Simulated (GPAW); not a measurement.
Entries from a set of simulations; values are calculated unless marked as measured.

```cif
data_mnpbo3
_symmetry_space_group_name_H-M 'Pm-3m'
_symmetry_Int_Tables_number 221
_cell_length_a 3.9146
_cell_length_b 3.9146
_cell_length_c 3.9146
_cell_angle_alpha 90.000
_cell_angle_beta 90.000
_cell_angle_gamma 90.000
_cell_volume 59.99
loop_
_atom_site_label
_atom_site_type_symbol
_atom_site_symmetry_multiplicity
_atom_site_Wyckoff_symbol
_atom_site_fract_x
_atom_site_fract_y
_atom_site_fract_z
_atom_site_occupancy
Pb1 Pb 1 a 0.00000 0.00000 0.00000 1
Mn1 Mn 1 b 0.50000 0.50000 0.50000 1
O1 O 3 c 0.50000 0.50000 0.00000 1
_calc_subject 'Near-edge structure at the O K edge of MnPbO3 (Pm-3m)'
_calc_method 'X-ray absorption from dipole matrix elements to empty bands, plane-wave PAW LDA (and 1 further level or step)'
_calc_program 'GPAW 26.7.0'
_calc_settings_of_one_run 'absorber element O, edge K, core hole XCH, cutoff 500 eV, 4×4×4 k-mesh, smearing width 0.1 eV, collinear spin, charge keyword -1 e, hole distance 5.536 Å, k mesh spectrum 5×5×5, empty bands 84, core width tabulated 0.1559 eV, starting moments 0 0 4 -4 0 0 0 0 0 0 μB'
_calc_cost '5 runs, 23 min in all on 4 MPI ranks of Arm Neoverse V2, shared host (the runs of this entry)'
_calc_notes 'The unit cell’s mesh shows no gap over 0.35 eV. That is right for a metallic compound; for a small-gap or correlated insulator it would be the fault of the functional or of the assumed magnetic order, and the hole would be screened too well. The holes are only 5.5 Å apart, so the shape is probably not converged with cell size; no larger cell was run here. The mesh is coarse (0.28 Å⁻¹ between points), so small maxima may be mesh ripples. The structure is a computed Materials Project entry and may be a hypothetical form.'
_calc_absorber_and_edge 'O K, atom 5 of the ground-state input (counted from 1)'
_calc_surroundings '2 Mn at 1.96 Å (linear, site symmetry 4/mmm)'
_calc_highest_intensity_below_16_ev '3.5 eV above the zero, height 2.11'
_calc_photon_energy_of_the_zero_spin_polarised_hole_raw '523.9 eV (LDA puts this hole about 4 eV below PBE, itself good to a few eV)'
```

[Logs are printed without paths, hosts, clocks, repeated set-up lines and the standing remarks that a program may print on its own settings, such as how far it seeks lower states.]

[Hosts, paths, dates, database ids (printed as entryN), source tags and the programs' standing remarks are cut or masked in the printed files.]

[Lists of maxima count a maximum above −3 eV only where it reaches 4 % of the highest in the window and stands out from its surroundings by 2 % of it (1.5 % where it reaches 55 %); shoulders and weaker maxima are passed over, and of the rest the first, up to two pre-edge ones and the few strongest are named.]
